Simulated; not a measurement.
# The (001) face of TaRu (slab Ta3Ru4): surface electronic structure, part 2 of 4

How far below the vacuum do the levels of the (001) face of TaRu (slab Ta3Ru4) lie, and where along the normal do they sit?

DFT, r2SCAN, plane-wave PAW, default files, scalar-relativistic (the session's first sound run).

So far, work function, upper face (eV): step 3 (relaxation) 4.23.

## 4. Bands by layer

This is the main run. States are solved along the surface zone's path and weighed by where they lie along the normal, since photoemission sees the top layers.

Contents of input.yaml:

```yaml
crystal:
  lattice:
    - [3.053, 0.0, 0.0]
    - [0.0, 3.053, 0.0]
    - [0.0, 0.0, 24.167]
  atoms:
    - { symbol: Ru, position: [1.0, 1.0, 0.6958291358] }
    - { symbol: Ta, position: [0.5, 0.5, 0.6402368503] }
    - { symbol: Ru, position: [1.0, 1.0, 0.570116274] }
    - { symbol: Ta, position: [0.5, 0.5, 0.5] }
    - { symbol: Ru, position: [1.0, 1.0, 0.429883726] }
    - { symbol: Ta, position: [0.5, 0.5, 0.3597631497] }
    - { symbol: Ru, position: [1.0, 1.0, 0.3041708642] }
kpoints:
  mp_grid: { grid: [12, 12, 1] }
scf:
  occupations: { method: fermi_dirac, width: 0.05 }
  n_extra_bands: 8
hamiltonian:
  xc: r2scan
  pseudopotentials: { kind: paw }
output:
  forces: true
  write_potential: true
  volumetric_format: []
  efg: { contact_densities: true }
  dos:
    projected: true
    de: 0.05
    e_range: [-30, 12]
    method: { smearing: { sigma: 0.15, scheme: gaussian } }
  eigenstates:
    kpoints:
      - [0.5, 0.5, 0.0]
      - [0.475, 0.475, 0.0]
      - [0.45, 0.45, 0.0]
      - [0.425, 0.425, 0.0]
      - [0.4, 0.4, 0.0]
      - [0.375, 0.375, 0.0]
      # [... 40 more points ...]
      - [0.5, 0.42857143, 0.0]
      - [0.5, 0.46428571, 0.0]
    e_range: [-8.0, 4.0]
    unfold:
      supercell_matrix: [[1, 0, 0], [0, 1, 0], [0, 0, 1]]
      layers:
        axis: 3
        edges: [0.138656, 0.394824, 0.409347, 0.590653, 0.605176, 0.861344]
```

The run is started by

```bash
dft run input.yaml --threads 4 --pin off --max-ram 12288MiB --backend cpu --events-out ev --progress --plain --runs-dir out
```

Numbers of over 12 decimals in the logs are rounded to 6 here.

Output:

```text
[...]
Crystal: 7 atoms, lattice volume = 225.256 Å³
Basis set: ecut = 500 eV, 5777 PW (Γ), exchange–correlation on 96×96×720 points (64 copies of the dense FFT grid, shifted against one another)
Bands: 60, of which v1, the nominal top of the filled ones, is band 52 counted from 1 (51 counted from 0)
Symmetry: 16 space group operations
[...]
k-points: 28 of 144
[...]
SCF iter   1: F=—  HF=-53395.427847 eV  |F-HF|=—  |Δ(HF+E_count)|=         —  Δρ=1.14e-2  dr2=1.87e0  dr2_τ=1.55e-1  ethr=1.77e-3  ⟨swp⟩=8.8  Hψ=7776  notcnv=0
[...]
SCF iter   9: F=-53395.468132 eV  HF=-53395.468132 eV  |F-HF|=6.45e-8  |Δ(HF+E_count)|=   8.10e-8  Δρ=3.45e-6  dr2=9.78e-8  dr2_τ=3.96e-9  ethr=9.71e-11  ⟨swp⟩=16.1  Hψ=15460  notcnv=0
SCF 1 converged in 9 iterations: F = -53395.468132 eV  dr2 = 9.78e-8
[...]
SCF converged after 9 iterations
Free energy (F): -53395.468132 eV
[...]
Internal energy: -53395.401832 eV  (E = F + TS)
E sigma→0 (E₀):  -53395.434982 eV
Entropy (-TS):   -0.066300 eV (-9.471 meV/atom)
Fermi energy:    8.180815 eV
[...]
--- Forces (eV/Å), atoms counted from 1 ---
  atom   1  Ru     0.00000000     0.00000000     0.04411426
  atom   2  Ta     0.00000000     0.00000000    -0.06794984
  atom   3  Ru     0.00000000     0.00000000     0.12945553
  atom   4  Ta     0.00000000     0.00000000     0.00000000
  atom   5  Ru     0.00000000     0.00000000    -0.12945553
  atom   6  Ta     0.00000000     0.00000000     0.06794984
  atom   7  Ru     0.00000000     0.00000000    -0.04411426
  max |Σ_I F_I| component: 3.47e-17 eV/Å
[...]
atom   1  Ru V_zz =   +12.208971   η = 0.0000   by run symmetry: allowed
            electrostatic potential = -6790.260326 V   contact ρ = 718994.795015 e/Å³
  atom   2  Ta V_zz =    +9.944208   η = 0.0000   by run symmetry: allowed
            electrostatic potential = -14486.135125 V   contact ρ = 8150841.100954 e/Å³
  atom   3  Ru V_zz =    +4.159130   η = 0.0000   by run symmetry: allowed
            electrostatic potential = -6789.576427 V   contact ρ = 718998.475196 e/Å³
  atom   4  Ta V_zz =    +5.196715   η = 0.0000   by run symmetry: allowed
            electrostatic potential = -14485.791373 V   contact ρ = 8150790.319248 e/Å³
  atom   5  Ru V_zz =    +4.159130   η = 0.0000   by run symmetry: allowed
            electrostatic potential = -6789.576427 V   contact ρ = 718998.475196 e/Å³
  atom   6  Ta V_zz =    +9.944208   η = 0.0000   by run symmetry: allowed
            electrostatic potential = -14486.135125 V   contact ρ = 8150841.100954 e/Å³
  atom   7  Ru V_zz =   +12.208971   η = 0.0000   by run symmetry: allowed
            electrostatic potential = -6790.260326 V   contact ρ = 718994.795015 e/Å³
--- Band table (eV; the first three rows and the last of 28) ---
  k-point 0: bands = [... 48 lower, 6.7512, 6.9776, 7.1365, 7.3401, 7.7923, 7.8575, 8.6767, 9.1282, ... 4 higher]
  k-point 1: bands = [... 48 lower, 6.8156, 7.0504, 7.0902, 7.3010, 7.9436, 8.0753, 8.7150, 8.8819, ... 4 higher]
  k-point 2: bands = [... 48 lower, 6.6953, 6.9138, 7.0029, 7.8333, 8.0732, 8.5132, 8.7128, 8.9402, ... 4 higher]
  k-point 27: bands = [... 48 lower, 8.5691, 8.5706, 8.5894, 8.8041, 9.0849, 9.0850, 9.2489, 10.0624, ... 4 higher]
```

Wall time 24 s (4 threads of Arm Neoverse V2, shared host); peak memory 1.3 GiB; 93 s of CPU time.

This step gave:

```
free energy                                    : -53395.4681 eV
energy at zero smearing                        : -53395.4350 eV
smearing term TS                               : 0.06630 eV
Fermi energy                                   : 8.181 eV
share of occupied states in no projected shell : 0.0143 of the occupied states in the window
DOS at the Fermi level                         : 7.733 states/eV/cell
work function, upper face                      : 4.255 eV
work function, lower face                      : 4.255 eV
```

A(k,E), total over k along the path and E. Zero: Fermi level.

Ten even steps from '_' (0.0 eV⁻¹) to '@' (11.6 eV⁻¹), each cell a mean:
```
____::============----::--::..__..----::::::==++==--::--....
++==----------==--==--------------..__..--------++++**====++
****::..____....--....::::::::----::::..::====----++====++**
::==++::........::--::..__..::::::--::::--....--==::..::==::
--..--::__________..::------::::....::::..::::::..____::..--
__::__--..__________..::::::..________--::::..__..____--::..
____::..==..____..::==******++==--::==::::::::--::::--..____
..__......++****##%%########**++====--------++--::==--..__..
::--..::____..::------::--::--====**++++====::::--::....::::
____::--==----==--::==++++++++==**==++----::......----::____
::--==++**++==::--++::______..==++++--::--==--::====------::
++++++++**##++++==..__________..----==++++==++++--::::==++++
====--==++%%@@**--::............__..::--++++**####****++====
==--======--++++==----::::::::__......----------==++++----==
======----::..--::::::----------------::________....::======
------------::::==--..______..::==--::......::--==++==------
......::........::----::::::--==--......::::::--==--::......
::::::........__....::======--..______::------::____..----::
..__________....____....::..........==--::::..____________..
________________..______________......______________________
______________..__..__________......________________________
________________..__....__....__..__________________________
```
Columns: k along the path (Å⁻¹) from 0 to 3.51; rows upwards: E (eV) from -7.7 to 1.50.

A(k,E), top over k along the path and E. Zero: Fermi level.

Values in eV⁻¹, 12 rows by 16 columns, each cell a mean:
```
0.90 0.87 1.22 1.09 1.32 1.06 0.95 0.73 0.85 1.08 0.92 1.08 1.63 1.14 1.37 0.95
1.71 0.95 0.45 0.63 0.79 0.93 0.69 0.90 1.05 0.80 0.81 1.11 1.06 1.64 1.19 1.62
0.60 1.43 0.28 0.15 0.29 0.77 1.22 1.00 0.48 0.30 0.63 0.49 0.64 0.36 0.70 0.66
0.18 0.45 1.70 0.60 0.82 1.89 2.69 2.16 1.11 0.82 0.79 0.78 0.83 0.77 0.80 0.17
0.58 0.46 0.48 1.61 1.97 1.54 1.26 1.56 1.96 2.09 1.47 1.19 1.07 1.17 0.53 0.58
0.87 1.53 1.71 1.30 0.90 0.74 0.28 0.50 1.19 1.33 1.11 1.10 0.74 1.11 1.33 0.87
2.26 1.89 2.23 2.25 1.20 0.28 0.21 0.27 0.60 0.88 1.43 1.57 2.02 1.67 2.00 2.29
0.85 0.90 0.83 1.27 1.34 1.26 1.14 1.09 0.65 0.71 1.05 0.99 1.01 1.09 0.84 0.82
0.80 0.78 0.87 0.55 0.87 0.66 0.50 0.59 1.21 1.08 0.41 0.46 0.68 1.08 0.80 0.80
0.41 0.37 0.24 0.37 0.38 0.82 0.96 0.91 0.54 0.34 0.70 0.77 0.68 0.19 0.38 0.41
0.05 0.03 0.03 0.18 0.35 0.22 0.39 0.34 0.27 0.59 0.43 0.29 0.07 0.03 0.03 0.05
0.02 0.01 0.01 0.03 0.22 0.40 0.25 0.36 0.36 0.11 0.03 0.02 0.02 0.01 0.01 0.02
```
Columns: k along the path (Å⁻¹) from 0 to 3.51; rows upwards: E (eV) from -7.7 to 1.50.

A(k,E), middle over k along the path and E. Zero: Fermi level.

Ten even steps from '0' (0.02 eV⁻¹) to '9' (5.39 eV⁻¹), each cell a mean:
```
002346643332320001111133342200
344432242323321110002223555543
752100012011011222101344322247
223211112200000134223112111232
310100000110001222332222000113
120000000012222000033210100121
002010000134443322322222222100
102101122332322222323342112201
221200012333433324344322211122
002331344358787553422112132100
001255323531002455222322432100
112236344100000123443344311111
222347963222222101135666643332
434554442211111001121122356434
555432232122222222110000012565
222233223210001233211123553222
111210112432222432212223443111
333221001134443100033222001433
110000100011111111322110000001
000000010000000001100000000000
000000010000000001000000000000
000000001000000010000000000000
```
Columns: k along the path (Å⁻¹) from 0 to 3.51; rows upwards: E (eV) from -7.7 to 1.50.

Peaks of A(k,E) at the labelled points: for each region the eleven nearest the zero at most, each over 6 % of that point's highest, and the highest may be left out; weight and spread sum the levels within three half widths or 0.3 eV, so near peaks share levels. Peaks of the spectral function, the first 40 of 82 rows:

```
point  weight on  E (eV)  A (1/eV)  weight near the peak  rms spread of levels (eV)
    M      total   -3.08     9.169                     4                       0.11
    M      total   -1.88     8.114                     2                          0
    M      total   -0.42     8.315                     2                          0
    M      total    0.06      5.07                     1                          0
    M      total     0.4      12.8                     4                      0.099
    M      total    0.62     6.232                     6                      0.228
    M      total     0.9     9.436                     4                       0.16
    M      total    1.04     6.085                     3                      0.077
    M        top   -3.28     3.967                 2.094                      0.177
    M        top   -3.08     3.984                  1.73                      0.109
    M        top   -1.88     1.927                 0.471                          0
    M        top   -0.42     1.915                 0.458                          0
    M        top    0.06     1.245                 0.253                          0
    M        top     0.4     2.244                 0.819                      0.115
    M        top    0.62      1.89                 1.815                      0.222
    M        top     0.9     4.208                 1.403                      0.129
    M     middle   -3.56     1.384                 0.623                      0.185
    M     middle   -3.28     1.328                  0.72                      0.197
    M     middle   -3.08     1.041                 0.463                      0.109
    M     middle   -1.88     3.578                 0.887                          0
    M     middle   -0.42     3.967                 0.958                          0
    M     middle    0.06     2.202                 0.411                          0
    M     middle     0.4     7.843                   2.2                      0.075
    M     middle    1.06     3.148                 0.755                      0.015
    Γ      total   -2.46     9.069                     4                      0.116
    Γ      total   -2.22     9.191                     4                      0.116
    Γ      total   -1.44     17.57                     6                      0.119
    Γ      total    -1.2     7.052                     6                      0.155
    Γ      total   -1.06     6.283                     3                      0.148
    Γ      total   -0.84     5.364                     2                      0.102
    Γ      total   -0.36     7.256                     2                      0.033
    Γ      total     0.5     4.456                     1                          0
    Γ      total    0.96     8.402                     2                      0.004
    Γ      total    1.36     8.486                     2                          0
    Γ        top   -3.84     0.766                 0.166                          0
    Γ        top   -2.46     0.604                 0.263                      0.115
    Γ        top   -2.22     0.806                 0.263                      0.115
    Γ        top   -1.44     8.197                  2.45                      0.087
    Γ        top   -1.06     1.796                 0.636                      0.134
    Γ        top   -0.84     1.218                 0.482                      0.099
```

The DOS has structure finer than the step of the table below, so its rows give means over 0.5 eV, whole bins alone (the curve runs from -10.6 to 1.23 eV). Peaks (eV: height): total -3.67: 12.3, -3.08: 11.6, -1.57: 13.2, 0.93: 10.0; Ru 4d -3.67: 8.20, -3.08: 7.83, -1.57: 10.6, -0.07: 4.85; Ta 5d -4.78: 2.35, -3.77: 3.63, 0.93: 4.59; Ru 5s -4.17: 0.705, -2.58: 0.577, -0.07: 0.916, 1.02: 0.574; Ta 6s -7.28: 0.411, -6.17: 1.06, -5.08: 0.660, -3.08: 0.343.

* holds the states left over by the projection beside any projected weight of its own, shared among the starred shells. The DOS by E, zero at the Fermi level; means over each step; values in states/eV/cell:

```
E (eV)   total    Ru 4d    Ta 5d   Ru 5s   Ta 6s   Ru 5p*   Ta 6p*
  -9.5       0        0        0       0       0        0        0
  -9.0  0.0262   3.4e-5   1.1e-4  0.0126  0.0133   9.9e-5   1.1e-4
  -8.5   0.231   8.6e-4  0.00125   0.110   0.116  0.00115  0.00157
  -8.0   0.357  0.00415  0.00532   0.164   0.177  0.00294  0.00429
  -7.5   0.615   0.0169   0.0236   0.263   0.296  0.00707  0.00872
  -7.0   0.704   0.0443   0.0433   0.277   0.319  0.00887   0.0113
  -6.5    1.52    0.308    0.242   0.381   0.555   0.0191   0.0180
  -6.0    4.08     1.55     1.06   0.471   0.934   0.0355   0.0278
  -5.5    5.40     2.56     1.73   0.417   0.619   0.0332   0.0399
  -5.0    6.97     3.75     2.28   0.375   0.469   0.0467   0.0551
  -4.5    7.08     4.15     2.12   0.546   0.147   0.0411   0.0715
  -4.0    10.1     6.29     3.13   0.478  0.0548   0.0775    0.103
  -3.5    10.3     6.83     3.00   0.216  0.0648   0.0806   0.0909
  -3.0    10.5     7.16     2.43   0.403   0.276    0.114    0.145
  -2.5    8.42     5.93     1.55   0.474   0.204    0.124    0.139
  -2.0    7.61     5.69     1.30   0.274   0.110    0.123    0.114
  -1.5    10.9     8.72     1.23   0.441   0.230    0.163    0.155
  -1.0    3.29     2.37    0.528   0.150   0.103   0.0767   0.0605
  -0.5    2.52     1.32    0.721   0.205   0.120   0.0917   0.0659
   0.0    6.06     3.65     1.45   0.634   0.136    0.109   0.0804
   0.5    5.82     2.61     2.43   0.318   0.200    0.158    0.111
```

Sums over each group's atoms; a table of it gives point samples, which can step over narrow peaks. DOS of the group against E, zero at the Fermi level; 7 of 12 lines; values in states/eV:

```
E (eV)  other layers: Ru 4d  layer 3: Ru 4d  layer 1: Ru 4d  middle: Ta 5d  layer 2: Ta 5d  other layers: Ta 5d  other layers: Ru 5s
-10.53                    0               0               0              0               0                    0                    0
 -9.93                    0               0               0              0               0                    0                    0
 -9.32                    0               0               0              0               0                    0                    0
 -8.72               1.4e-4          2.3e-5          1.2e-4         1.8e-4          2.5e-4               2.5e-4               0.0359
 -8.12              0.00179          5.0e-4         0.00129         7.9e-4         0.00151              0.00151               0.0740
 -7.72              0.00195          9.1e-4         0.00104        0.00105         0.00434              0.00434               0.0698
 -7.12               0.0169         0.00809         0.00880         0.0109          0.0131               0.0131                0.150
 -6.53               0.0924          0.0519          0.0405         0.0507          0.0592               0.0592                0.184
 -5.92                0.864           0.653           0.212          0.434           0.380                0.380                0.218
 -5.33                 1.36            1.00           0.356          0.557           0.640                0.640                0.180
 -4.72                 2.05            1.28           0.776          0.717           0.793                0.793                0.215
 -4.12                 2.84            1.83            1.01          0.556            1.21                 1.21                0.326
 -3.52                 3.32            1.71            1.60          0.750            1.09                 1.09                0.105
 -2.92                 3.44            1.79            1.66          0.818           0.703                0.703                0.208
 -2.33                 2.51            1.31            1.19          0.540           0.372                0.372                0.176
 -1.73                 4.71            1.06            3.65          0.552           0.436                0.436                0.203
 -1.32                 3.18            1.02            2.16          0.323           0.323                0.323                0.166
 -0.72                0.449           0.159           0.290          0.309           0.148                0.148               0.0610
 -0.12                 2.07            1.00            1.07           1.02           0.247                0.247                0.410
  0.07                 2.04            1.16           0.884          0.829           0.332                0.332                0.314
  0.47                 1.14           0.573           0.566           1.03           0.624                0.624                0.157
  1.07                 1.79           0.949           0.844           1.17            1.54                 1.54                0.250
```

This run's widths, added to any smearing of the DOS itself: Gaussian 0.45 eV, Lorentzian 0.2 eV. Intensity against binding energy, zero at the Fermi level; values in % of the maximum within 13 eV:

```
binding energy (eV)  21.2 eV  150 eV  250 eV  1486.7 eV  9251.7 eV
               -1.0     1.51    1.47    1.47       1.56       1.54
               -0.5     3.83    3.69    3.69       3.97       4.07
                0.0     23.0    21.9    21.8       24.0       25.7
                0.5     25.5    23.6    23.3       26.1       28.7
                1.0     37.7    40.2    40.2       39.1       33.8
                1.5     84.4    95.3    95.3       88.0       67.9
                2.0     74.3    78.5    78.9       76.9       63.9
                2.5     75.0    73.1    74.6       78.4       71.6
                3.0     92.0    85.1    86.4       94.2       90.0
                3.5     97.8    84.7    85.6       98.0       96.4
                4.0     91.1    75.1    76.1       91.3       95.3
                4.5     67.3    54.6    55.1       67.8       76.1
                5.0     59.4    45.5    46.0       59.9       73.4
                5.5     44.5    33.3    33.5       45.5       62.8
                6.0     27.3    21.2    20.8       29.0       48.5
                6.5     9.45    8.15    7.60       10.9       24.3
                7.0     3.10    3.25    2.80       4.17       12.9
                7.5     1.68    2.09    1.69       2.62       9.89
                8.0    0.996    1.31    1.07       1.62       6.27
                8.5    0.684   0.889   0.740       1.08       4.02
                9.0    0.511   0.525   0.483      0.633       1.52
                9.5    0.408   0.369   0.361      0.441      0.678
               10.0    0.338   0.301   0.298      0.358      0.495
               10.5    0.286   0.254   0.252      0.300      0.395
```

Maxima picked by a test of local sharpness, so broad peaks and shoulders can be missing; peaks within 0.45 eV of a curve's cut are left out. Valence peaks, by row:

```
photon energy (eV)  binding energy (eV)  height (% of the maximum within 13 eV)  main shell  its share (%)
              21.2                  3.7                                     100       Ru 4d          62.41
              21.2                 1.65                                   88.97       Ru 4d          82.63
              21.2                  0.2                                   29.03       Ru 4d          66.98
               150                 3.65                                   85.16       Ru 4d          91.61
               150                  3.1                                   85.93       Ru 4d          92.67
               150                 1.65                                     100       Ru 4d          96.22
               150                  0.2                                   27.27       Ru 4d          90.46
               250                 3.65                                   86.16       Ru 4d           95.1
               250                  3.1                                   87.01       Ru 4d          95.74
               250                  1.6                                     100       Ru 4d          97.84
               250                  0.2                                   27.08       Ru 4d          94.52
              1487                  3.7                                     100       Ru 4d          69.28
              1487                 1.65                                   92.54       Ru 4d          85.35
              1487                  0.2                                   30.07       Ru 4d          70.88
              9252                 3.75                                     100       Ta 5d          60.84
              9252                 1.65                                   71.51       Ru 4d          52.66
              9252                 0.25                                   32.83       Ta 5d          48.88
```

[end of part 2 of 4]

[Logs are printed without paths, hosts, clocks, repeated set-up lines and the standing remarks that a program may print on its own settings, such as how far it seeks lower states.]

[Hosts, paths, dates, database ids (printed as entryN), source tags and the programs' standing remarks are cut or masked in the printed files.]

[Maps of the electrostatic potential energy from the program leave out the sawtooth potential of an applied field or a dipole correction, so their vacuum need not be flat; work functions include it.]
